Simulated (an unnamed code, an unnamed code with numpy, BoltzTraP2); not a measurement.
# Carriers in Selenium, part 3 of 3

Aim: where do the bands of Selenium have their extrema, how heavy are electrons and holes, and what Seebeck coefficient follows?

unnamed code; DFT PBE, scalar-relativistic, plane waves, PAW.

So far. Step 4 (Band mesh and path): The path shows an indirect gap of 1.00 eV (valence top at L, conduction bottom between Γ and A). The least direct gap is 1.22 eV. Step 7 (Effective masses): The refined gap is 0.995 eV, 25 meV under the value on the ground-state mesh, which misses an extremum.

## (8) Transport from the interpolated bands

Boltzmann transport with one relaxation time: doping only moves the chemical potential, and τ drops out of the Seebeck and Hall coefficients.

This step: DFT PBE, scalar-relativistic, plane waves, PAW (unnamed code with numpy post-processing).

Numbers from this step:

* hole density-of-states mass at 300 K: 2.51 m_e, all valleys
* electron density-of-states mass at 300 K: 1.09 m_e, all valleys; rough where light
* gap used: 0.9948 eV

Rigid bands, constant relaxation time; rows that the mesh does not resolve are left out; y agrees with x. Transport, by row, the first 40 of 48 rows:

| T (K) | doping (cm^-3, + holes) | mu - E_VBM (eV) | S x (uV/K) | S z (uV/K) | sigma/tau x (1/(Ω m s)) | sigma/tau z (1/(Ω m s)) | kappa_e/tau x (W/(m K s)) | kappa_e/tau z (W/(m K s)) | S² sigma/tau x (W/(m K² s)) | S² sigma/tau z (W/(m K² s)) | R_H, B along z (cm³/C) | Lorenz number (1e-8 V²/K²) | conductivity mass (m_e) | minority/majority carriers | mean S with tau ~ 1/DOS (uV/K) |
| --- | --- | --- | --- | --- | --- | --- | --- | --- | --- | --- | --- | --- | --- | --- | --- |
| 300 | -1.00e21 | 1.228 | -55.8 | -55.1 | 3.82e19 | 3.82e19 | 2.83e14 | 2.83e14 | 1.19e11 | 1.16e11 | -0.00383 | 2.47 | 0.738 | 2.30e-22 | -7.3 |
| 300 | -3.00e20 | 1.115 | -90.5 | -96.3 | 1.32e19 | 1.27e19 | 8.96e13 | 8.51e13 | 1.08e11 | 1.18e11 | -0.0203 | 2.25 | 0.648 | 6.30e-20 | -48.9 |
| 300 | -1.00e20 | 1.05 | -151.6 | -165.3 | 4.66e18 | 4.14e18 | 2.91e13 | 2.56e13 | 1.07e11 | 1.13e11 | -0.0691 | 2.07 | 0.628 | 2.30e-18 | -108.7 |
| 300 | -3.00e19 | 1.003 | -240.4 | -261.3 | 1.43e18 | 1.18e18 | 8.39e12 | 6.97e12 | 8.29e10 | 8.04e10 | -0.237 | 1.96 | 0.627 | 4.70e-17 | -196.8 |
| 300 | -1.00e19 | 0.9701 | -330.5 | -354.6 | 4.82e17 | 3.82e17 | 2.75e12 | 2.23e12 | 5.26e10 | 4.80e10 | -0.713 | 1.91 | 0.628 | 5.00e-16 | -286.4 |
| 300 | -3.00e18 | 0.9374 | -432.7 | -458 | 1.45e17 | 1.13e17 | 8.19e11 | 6.58e11 | 2.71e10 | 2.38e10 | -2.38 | 1.9 | 0.629 | 5.90e-15 | -388.3 |
| 300 | -1.00e18 | 0.9085 | -526.9 | -552.6 | 4.83e16 | 3.76e16 | 2.73e11 | 2.18e11 | 1.34e10 | 1.15e10 | -7.13 | 1.9 | 0.63 | 5.40e-14 | -482.4 |
| 300 | -1.00e17 | 0.8487 | -725.1 | -751 | 4.84e15 | 3.75e15 | 2.72e10 | 2.18e10 | 2.54e9 | 2.12e9 | -71.3 | 1.89 | 0.63 | 5.50e-12 | -680.6 |
| 300 | 1.00e17 | 0.1785 | 807.8 | 792.1 | 4.65e15 | 1.31e16 | 2.41e10 | 6.09e10 | 3.03e9 | 8.21e9 | 14.2 | 1.62 | 0.378 | 5.50e-12 | 765.6 |
| 300 | 1.00e18 | 0.1188 | 609.4 | 593.8 | 4.65e16 | 1.31e17 | 2.41e11 | 6.09e11 | 1.73e10 | 4.61e10 | 1.42 | 1.62 | 0.378 | 5.50e-14 | 567.2 |
| 300 | 3.00e18 | 0.0903 | 514.8 | 499.2 | 1.40e17 | 3.92e17 | 7.24e11 | 1.83e12 | 3.70e10 | 9.78e10 | 0.474 | 1.63 | 0.378 | 6.00e-15 | 472.8 |
| 300 | 1.00e19 | 0.0585 | 411.4 | 395.8 | 4.66e17 | 1.30e18 | 2.42e12 | 6.11e12 | 7.88e10 | 2.04e11 | 0.142 | 1.63 | 0.378 | 5.30e-16 | 369.7 |
| 300 | 3.00e19 | 0.0282 | 317.8 | 302.2 | 1.40e18 | 3.89e18 | 7.35e12 | 1.85e13 | 1.41e11 | 3.55e11 | 0.0478 | 1.65 | 0.379 | 5.50e-17 | 276.8 |
| 300 | 1.00e20 | -0.0094 | 217.5 | 202 | 4.68e18 | 1.27e19 | 2.53e13 | 6.31e13 | 2.22e11 | 5.18e11 | 0.0147 | 1.72 | 0.383 | 3.80e-18 | 178.9 |
| 300 | 3.00e20 | -0.0566 | 132.7 | 118 | 1.42e19 | 3.58e19 | 8.15e13 | 1.98e14 | 2.49e11 | 4.99e11 | 0.00514 | 1.88 | 0.395 | 2.10e-19 | 97.7 |
| 300 | 1.00e21 | -0.1487 | 58.2 | 52.3 | 4.50e19 | 9.79e19 | 2.84e14 | 6.45e14 | 1.52e11 | 2.68e11 | 0.00132 | 2.15 | 0.45 | 1.80e-21 | 32.8 |
| 600 | -1.00e21 | 1.204 | -113.7 | -117.3 | 3.62e19 | 3.63e19 | 5.29e14 | 5.41e14 | 4.68e11 | 5.00e11 | -0.00396 | 2.45 | 0.778 | 2.10e-11 | -31.3 |
| 600 | -3.00e20 | 1.086 | -170.8 | -177.5 | 1.22e19 | 1.19e19 | 1.69e14 | 1.65e14 | 3.57e11 | 3.76e11 | -0.018 | 2.3 | 0.696 | 6.80e-10 | -98.3 |
| 600 | -1.00e20 | 1.006 | -247 | -257.7 | 4.28e18 | 4.03e18 | 5.61e13 | 5.29e13 | 2.61e11 | 2.67e11 | -0.06 | 2.19 | 0.672 | 9.50e-9 | -178.4 |
| 600 | -3.00e19 | 0.9351 | -343.6 | -356.7 | 1.31e18 | 1.20e18 | 1.67e13 | 1.55e13 | 1.54e11 | 1.53e11 | -0.207 | 2.13 | 0.664 | 1.30e-7 | -276.3 |
| 600 | -1.00e19 | 0.8755 | -436.2 | -450 | 4.38e17 | 4.00e17 | 5.55e12 | 5.11e12 | 8.33e10 | 8.10e10 | -0.627 | 2.12 | 0.663 | 1.20e-6 | -369.3 |
| 600 | -3.00e18 | 0.8123 | -539.1 | -553.3 | 1.32e17 | 1.20e17 | 1.67e12 | 1.54e12 | 3.83e10 | 3.67e10 | -2.1 | 2.12 | 0.662 | 1.40e-5 | -472.4 |
| 600 | -1.00e18 | 0.7553 | -633.3 | -647.2 | 4.39e16 | 4.00e16 | 5.69e11 | 5.45e11 | 1.76e10 | 1.67e10 | -6.3 | 2.2 | 0.662 | 1.20e-4 | -566.7 |
| 600 | -1.00e17 | 0.6367 | -805.3 | -776.9 | 4.50e15 | 4.18e15 | 2.00e11 | 4.00e11 | 2.92e9 | 2.52e9 | -60.6 | 10.1 | 0.649 | 0.012 | -745.4 |
| 600 | 1.00e17 | 0.408 | 856.3 | 857.2 | 4.65e15 | 1.14e16 | 1.81e11 | 2.28e11 | 3.41e9 | 8.40e9 | 12.5 | 4.74 | 0.413 | 0.012 | 809.8 |
| 600 | 1.00e18 | 0.2895 | 682.7 | 668.6 | 4.54e16 | 1.12e17 | 4.26e11 | 1.01e12 | 2.12e10 | 5.03e10 | 1.37 | 1.53 | 0.416 | 1.20e-4 | 641.5 |
| 600 | 3.00e18 | 0.2325 | 588.3 | 574.1 | 1.36e17 | 3.37e17 | 1.24e12 | 2.99e12 | 4.71e10 | 1.11e11 | 0.456 | 1.5 | 0.416 | 1.40e-5 | 547.1 |
| 600 | 1.00e19 | 0.1698 | 484.6 | 470.5 | 4.54e17 | 1.12e18 | 4.13e12 | 9.96e12 | 1.07e11 | 2.48e11 | 0.137 | 1.5 | 0.416 | 1.20e-6 | 443.6 |
| 600 | 3.00e19 | 0.1116 | 390.2 | 376.3 | 1.36e18 | 3.35e18 | 1.24e13 | 2.99e13 | 2.07e11 | 4.75e11 | 0.0456 | 1.5 | 0.418 | 1.30e-7 | 349.5 |
| 600 | 1.00e20 | 0.0444 | 287.5 | 274.1 | 4.52e18 | 1.10e19 | 4.18e13 | 1.01e14 | 3.74e11 | 8.26e11 | 0.0136 | 1.53 | 0.422 | 1.10e-8 | 247.6 |
| 600 | 3.00e20 | -0.0264 | 195.6 | 184 | 1.34e19 | 3.16e19 | 1.28e14 | 3.06e14 | 5.13e11 | 1.07e12 | 0.0044 | 1.6 | 0.434 | 9.10e-10 | 158.4 |
| 600 | 1.00e21 | -0.1363 | 102 | 97.3 | 4.16e19 | 9.16e19 | 4.39e14 | 1.02e15 | 4.33e11 | 8.67e11 | 9.65e-4 | 1.81 | 0.483 | 3.30e-11 | 75.8 |
| 900 | -1.00e21 | 1.166 | -163.5 | -167.4 | 3.32e19 | 3.37e19 | 6.63e14 | 6.51e14 | 8.89e11 | 9.43e11 | -0.0041 | 2.19 | 0.844 | 1.40e-7 | -65.9 |
| 900 | -3.00e20 | 1.035 | -237.7 | -244.2 | 1.10e19 | 1.09e19 | 2.21e14 | 2.15e14 | 6.21e11 | 6.49e11 | -0.0165 | 2.22 | 0.771 | 2.60e-6 | -144.6 |
| 900 | -1.00e20 | 0.9357 | -321 | -329.3 | 3.80e18 | 3.70e18 | 7.60e13 | 7.33e13 | 3.92e11 | 4.02e11 | -0.0532 | 2.21 | 0.748 | 2.80e-5 | -230.7 |
| 900 | -3.00e19 | 0.8369 | -419.8 | -428.3 | 1.16e18 | 1.12e18 | 2.38e13 | 2.40e13 | 2.04e11 | 2.05e11 | -0.182 | 2.32 | 0.739 | 3.30e-4 | -330.7 |
| 900 | -1.00e19 | 0.7502 | -508.5 | -510.8 | 3.89e17 | 3.77e17 | 1.04e13 | 1.37e13 | 1.01e11 | 9.84e10 | -0.545 | 3.32 | 0.733 | 0.003 | -420.4 |
| 900 | -3.00e18 | 0.6586 | -562.4 | -503.6 | 1.24e17 | 1.26e17 | 1.10e13 | 2.16e13 | 3.93e10 | 3.18e10 | -1.65 | 13 | - | 0.032 | -481.3 |
| 900 | -1.00e18 | 0.5878 | -419.7 | -172.8 | 5.88e16 | 7.11e16 | 1.93e13 | 3.53e13 | 1.04e10 | 2.12e9 | -2.84 | 43.5 | - | 0.2 | -368.8 |
| 900 | -1.00e17 | 0.532 | -22.7 | 294 | 4.50e16 | 7.30e16 | 2.45e13 | 3.43e13 | 23300000 | 6.31e9 | -1.96 | 56.8 | - | 0.84 | -21.1 |

Mean of the diagonal. Table of Seebeck coefficient by p-type doping:

| p-type doping (cm^-3) | 300 K (μV/K) | 600 K (μV/K) | 900 K (μV/K) |
| --- | --- | --- | --- |
| 1.0e17 | 803 | 857 | 196 |
| 1.0e18 | 604 | 678 | 507 |
| 3.0e18 | 510 | 584 | 586 |
| 1.0e19 | 406 | 480 | 517 |
| 3.0e19 | 313 | 386 | 426 |
| 1.0e20 | 212 | 283 | 323 |
| 3.0e20 | 128 | 192 | 230 |
| 1.0e21 | 56.2 | 100 | 133 |

The density of states has structure finer than the step of the table below, so its rows give means over 0.1 eV, whole bins alone (the curve runs from -1.5 to 2.48 eV). Peaks (eV: height): -1.44: 3.79, -0.90: 3.34, 1.80: 5.79.

Table of density of states by energy, zero at the valence-band maximum; means over each step:

| energy (eV) | density of states (states/eV/cell) |
| --- | --- |
| -1.4 | 3.29 |
| -1.3 | 2.19 |
| -1.2 | 2.33 |
| -1.1 | 2.46 |
| -1.0 | 3.04 |
| -0.9 | 3.17 |
| -0.8 | 2.62 |
| -0.7 | 2.18 |
| -0.6 | 1.67 |
| -0.5 | 1.33 |
| -0.4 | 1.07 |
| -0.3 | 0.944 |
| -0.2 | 0.911 |
| -0.1 | 0.616 |
| 0.0 | 0.172 |
| 0.1 | 0 |
| 0.2 | 0 |
| 0.3 | 0 |
| 0.4 | 0 |
| 0.5 | 0 |
| 0.6 | 0 |
| 0.7 | 0 |
| 0.8 | 0 |
| 0.9 | 0 |
| 1.0 | 0.0585 |
| 1.1 | 0.289 |
| 1.2 | 0.577 |
| 1.3 | 1.11 |
| 1.4 | 2.72 |
| 1.5 | 2.85 |
| 1.6 | 3.43 |
| 1.7 | 3.92 |
| 1.8 | 4.89 |
| 1.9 | 3.20 |
| 2.0 | 2.66 |
| 2.1 | 2.83 |
| 2.2 | 2.94 |
| 2.3 | 3.18 |
| 2.4 | 3.54 |

The hot, lightly doped rows show conduction by both carriers. Its onset is set by the gap, which a semilocal level does not get right.

Settings: bands on 18×18×12 points, 2234 star functions (5 a point), sums on 90×90×70; no shift of the gap.

The thermal density-of-states mass of electrons, 1.1 mₑ, differs from 0.82 mₑ from the curvature and the valley count: further valleys within a few kT add their states.

## (9) The same bands in BoltzTraP2

A public code on the same bands checks the own sums.

This step: DFT PBE, scalar-relativistic, plane waves, PAW; rigid bands, constant relaxation time (BoltzTraP2 26.3.1).

Command:

```console
> btp2 -vv -n 2 interpolate -m 5 -e -0.2 -E 0.2 boltztrap.boltztrap
> btp2 -vv -n 2 integrate interpolation.bt2 300:1000:300
```

Numbers of over 12 decimals in the logs are rounded to 6 here.

The log of the run:

```text
[... loader messages cut ...]
INFO    │ successfully loaded a VASP calculation
INFO    │ Fermi energy: 0.275268
INFO    │ Number of independent second-order linear response tensors: 2
INFO    │ Nvalence (before BANDANA) = 48.0
INFO    │ BANDANA output
INFO    │ 18 0.041374 0.117282 True
INFO    │ 19 0.060976 0.133167 True
INFO    │ 20 0.073073 0.152486 True
INFO    │ 21 0.146134 0.223265 True
INFO    │ 22 0.154782 0.247975 True
INFO    │ 23 0.193322 0.256775 True
INFO    │ 24 0.293760 0.365768 True
INFO    │ 25 0.293801 0.369800 True
INFO    │ 26 0.300972 0.402382 True
INFO    │ 27 0.444708 0.508624 True
INFO    │ Nvalence (after BANDANA chops off low and high lying bands) = 12.0
INFO    │ there are 394 irreducible k points in the input
INFO    │ 1970 irreducible k points have been requested
INFO    │ 12 unique rotations
INFO    │ 23640 total k points in the sphere
INFO    │ 2117 irreducible k points have been generated
INFO    │ the interpolation took 0.26 s
INFO    │ about to save the results to <dir>
INFO    │ saving the results took 0.075 s
INFO    │ successfully loaded a BT2 calculation
INFO    │ Fermi energy: 0.275268
INFO    │ sucessfully loaded interpolation.bt2
INFO    │ rebuilding the bands took 0.293 s
INFO    │ computing the DOS took 0.122 s
INFO    │ smoothing the DOS took 0.000385 s
INFO    │ Temperatures: [300. 600. 900.]
INFO    │ Fermi level from DFT: 0.275268
INFO    │ Refined Fermi level: 0.275279
INFO    │ Intrinsic chemical potential for each T: [0.27527875 0.27527875 0.27527875]
INFO    │ Chemical potentials: [0.06783068 0.06830539 0.0687801  0.06925481 0.06972952 0.07020423
INFO    │  ...
INFO    │ computing the FD moments took 0.149 s
INFO    │ trace output file: interpolation.trace
INFO    │ conductivity/seebeck output file: interpolation.condtens
INFO    │ Hall coefficient output file: interpolation.halltens
INFO    │ JSON output file: interpolation.btj
```

It took 2.8 s on 2 threads of AMD EPYC 9R45, shared host; peak memory 0.74 GiB.

Resolved: 1.6 or more steps of the interpolation mesh to the thermal or Fermi wavevector, and some 400 points in the thermal shell; interpolated between the rows of .condtens and .halltens to the stated doping; y agrees with x. Transport, by row:

| T (K) | doping (cm^-3, + holes) | mu - E_VBM (eV) | S x (uV/K) | S z (uV/K) | sigma/tau x (1/(Ω m s)) | sigma/tau z (1/(Ω m s)) | kappa_e/tau x (W/(m K s)) | kappa_e/tau z (W/(m K s)) | R_H xyz, B along z (cm³/C) | resolved by the mesh |
| --- | --- | --- | --- | --- | --- | --- | --- | --- | --- | --- |
| 300 | -1.00e21 | 1.229 | -56.2 | -68.2 | 3.74e19 | 3.85e19 | 2.90e14 | 2.69e14 | -0.00387 | yes |
| 300 | -3.00e20 | 1.115 | -90.5 | -90.2 | 1.30e19 | 1.36e19 | 9.15e13 | 8.00e13 | -0.0202 | no |
| 300 | -1.00e20 | 1.05 | -151.5 | -173.2 | 4.72e18 | 4.13e18 | 2.86e13 | 2.57e13 | -0.0684 | no |
| 300 | -3.00e19 | 1.004 | -241 | -260.2 | 1.45e18 | 1.19e18 | 8.41e12 | 7.66e12 | -0.233 | no |
| 300 | -1.00e19 | 0.971 | -330.7 | -350.2 | 4.89e17 | 3.94e17 | 2.77e12 | 2.49e12 | -0.699 | no |
| 300 | -1.00e18 | 0.9093 | -526.8 | -546.7 | 4.91e16 | 3.91e16 | 2.75e11 | 2.45e11 | -6.99 | no |
| 300 | 1.00e18 | 0.119 | 609.2 | 594.6 | 4.67e16 | 1.30e17 | 2.42e11 | 6.03e11 | 1.4 | no |
| 300 | 1.00e19 | 0.0586 | 411.4 | 396.7 | 4.68e17 | 1.29e18 | 2.44e12 | 6.06e12 | 0.141 | no |
| 300 | 3.00e19 | 0.0283 | 317.7 | 303 | 1.41e18 | 3.86e18 | 7.38e12 | 1.83e13 | 0.0473 | no |
| 300 | 1.00e20 | -0.0095 | 217.4 | 202.7 | 4.72e18 | 1.26e19 | 2.54e13 | 6.24e13 | 0.0145 | no |
| 300 | 3.00e20 | -0.0566 | 132.2 | 117.9 | 1.42e19 | 3.57e19 | 8.24e13 | 1.98e14 | 0.00512 | no |
| 300 | 1.00e21 | -0.1484 | 57 | 52.4 | 4.53e19 | 9.79e19 | 2.82e14 | 6.40e14 | 0.00131 | no |
| 600 | -1.00e21 | 1.204 | -113.9 | -117.9 | 3.60e19 | 3.63e19 | 5.29e14 | 5.39e14 | -0.00398 | yes |
| 600 | -3.00e20 | 1.086 | -170.8 | -175.4 | 1.22e19 | 1.21e19 | 1.69e14 | 1.66e14 | -0.018 | yes |
| 600 | -1.00e20 | 1.007 | -246.8 | -257.2 | 4.28e18 | 4.08e18 | 5.61e13 | 5.26e13 | -0.0598 | yes |
| 600 | -3.00e19 | 0.9354 | -343.4 | -356.2 | 1.31e18 | 1.22e18 | 1.67e13 | 1.55e13 | -0.206 | yes |
| 600 | -1.00e19 | 0.8759 | -435.9 | -449.5 | 4.40e17 | 4.06e17 | 5.55e12 | 5.12e12 | -0.623 | yes |
| 600 | -1.00e18 | 0.7557 | -633.1 | -646.6 | 4.41e16 | 4.06e16 | 5.65e11 | 5.40e11 | -6.26 | yes |
| 600 | 1.00e18 | 0.2896 | 682.4 | 669.1 | 4.56e16 | 1.12e17 | 4.23e11 | 9.99e11 | 1.37 | yes |
| 600 | 1.00e19 | 0.1699 | 484.3 | 471 | 4.55e17 | 1.12e18 | 4.12e12 | 9.92e12 | 0.137 | yes |
| 600 | 3.00e19 | 0.1117 | 389.9 | 376.7 | 1.36e18 | 3.34e18 | 1.24e13 | 2.98e13 | 0.0455 | yes |
| 600 | 1.00e20 | 0.0445 | 287.1 | 274.5 | 4.54e18 | 1.10e19 | 4.18e13 | 1.00e14 | 0.0136 | yes |
| 600 | 3.00e20 | -0.0263 | 195.3 | 184.4 | 1.34e19 | 3.15e19 | 1.28e14 | 3.05e14 | 0.0044 | yes |
| 600 | 1.00e21 | -0.1361 | 101.5 | 97.6 | 4.17e19 | 9.14e19 | 4.39e14 | 1.02e15 | 9.61e-4 | no |
| 900 | -1.00e21 | 1.166 | -163.7 | -167.1 | 3.32e19 | 3.37e19 | 6.63e14 | 6.54e14 | -0.0041 | yes |
| 900 | -3.00e20 | 1.035 | -237.7 | -243.2 | 1.10e19 | 1.09e19 | 2.21e14 | 2.16e14 | -0.0165 | yes |
| 900 | -1.00e20 | 0.9359 | -321 | -328.4 | 3.80e18 | 3.73e18 | 7.60e13 | 7.36e13 | -0.0531 | yes |
| 900 | -3.00e19 | 0.837 | -419.8 | -427.4 | 1.16e18 | 1.13e18 | 2.38e13 | 2.41e13 | -0.182 | yes |
| 900 | -1.00e19 | 0.7504 | -508.4 | -510 | 3.90e17 | 3.80e17 | 1.04e13 | 1.37e13 | -0.543 | yes |
| 900 | -1.00e18 | 0.5883 | -418.5 | -176.6 | 5.91e16 | 7.17e16 | 1.93e13 | 3.52e13 | -2.82 | yes |
| 900 | 1.00e18 | 0.4623 | 466.3 | 585.7 | 6.26e16 | 1.33e17 | 1.80e13 | 2.01e13 | 0.135 | yes |
| 900 | 1.00e19 | 0.3002 | 518.6 | 512.7 | 4.26e17 | 9.91e17 | 7.79e12 | 1.51e13 | 0.114 | yes |
| 900 | 3.00e19 | 0.214 | 428.1 | 420.1 | 1.27e18 | 2.95e18 | 1.66e13 | 3.86e13 | 0.0387 | yes |
| 900 | 1.00e20 | 0.1166 | 325.3 | 317.5 | 4.20e18 | 9.72e18 | 5.30e13 | 1.27e14 | 0.0114 | yes |
| 900 | 3.00e20 | 0.0195 | 231.9 | 225.5 | 1.24e19 | 2.82e19 | 1.60e14 | 3.81e14 | 0.00361 | yes |
| 900 | 1.00e21 | -0.1147 | 133.4 | 131.3 | 3.84e19 | 8.49e19 | 5.47e14 | 1.27e15 | 7.94e-4 | yes |

Where its mesh resolves the carriers it lies within 5 µV/K of the own sums, in the mean over directions.

## (10) Summary of results

| Property | Result |
| --- | --- |
| gap | 0.995 eV, indirect |
| valence-band maximum | L |
| conduction-band minimum | Γ–A at 0.91 |
| electron masses (mₑ) | 0.4, 0.4, 0.873 |
| electron valleys | 2 |
| hole masses (mₑ) | 0.118, 2.73, 8.68 |
| hole valleys | 3 |
| Seebeck coefficient at 300 K, n-type 1e19 cm⁻³ (x, y, z) | -330, -330, -355 µV/K |
| Seebeck coefficient at 300 K, p-type 1e19 cm⁻³ (x, y, z) | 411, 411, 396 µV/K |

In words: Selenium has an indirect gap of 0.99 eV at this level, from L to Γ–A at 0.91, with conductivity masses of 0.49 mₑ (from the curvature) for electrons and 0.34 mₑ for holes. The thermal electron mass at 300 K is 0.63 mₑ, far from the curvature value, so the band is not a simple parabola over kT or further valleys take part. The conduction valley is anisotropic: its heaviest mass is 2.2 times its lightest. A second conduction valley lies only 0.019 eV higher, about kT at 300 K or less and within the error of the functional, so it shares the electrons and the place of the minimum is not settled. At 1e20 cm⁻³ and 300 K the power factor over τ is larger for holes, by a factor of 2.9; equal relaxation times are assumed, which favours heavy bands. At low doping and high temperature, carriers excited across this gap cut the Seebeck coefficient and raise the Lorenz number. BoltzTraP2 and the finer own interpolation differ by 0 µV/K in the median over 24 shared points, 5 at most. Between 1e17 and 1e18 cm⁻³ the Seebeck coefficient of holes falls by 198 µV/K, the (k/e) ln 10 = 198 µV/K a decade of a non-degenerate gas. The order of the valleys is fragile: by their volume potentials in PBE the H valley drops below the Γ–A at 0.91 valley at a volume change of about +0.3 %. Semilocal functionals usually give gaps that are too small, and light masses that are too light along with them. Spin–orbit coupling is left out, which can shift and split bands of the heavier elements. The cell is held at the given size, where this functional leaves a pressure of 1.3 GPa; gaps, masses and elastic constants belong to that cell.

[Launcher and loader lines and one remark on files are left out of these logs.]

[Logs are printed without paths, hosts, clocks, repeated set-up lines and the standing remarks that a program may print on its own settings, such as how far it seeks lower states.]

[Hosts, paths, dates, database ids (printed as entryN), source tags and the programs' standing remarks are cut or masked in the printed files.]
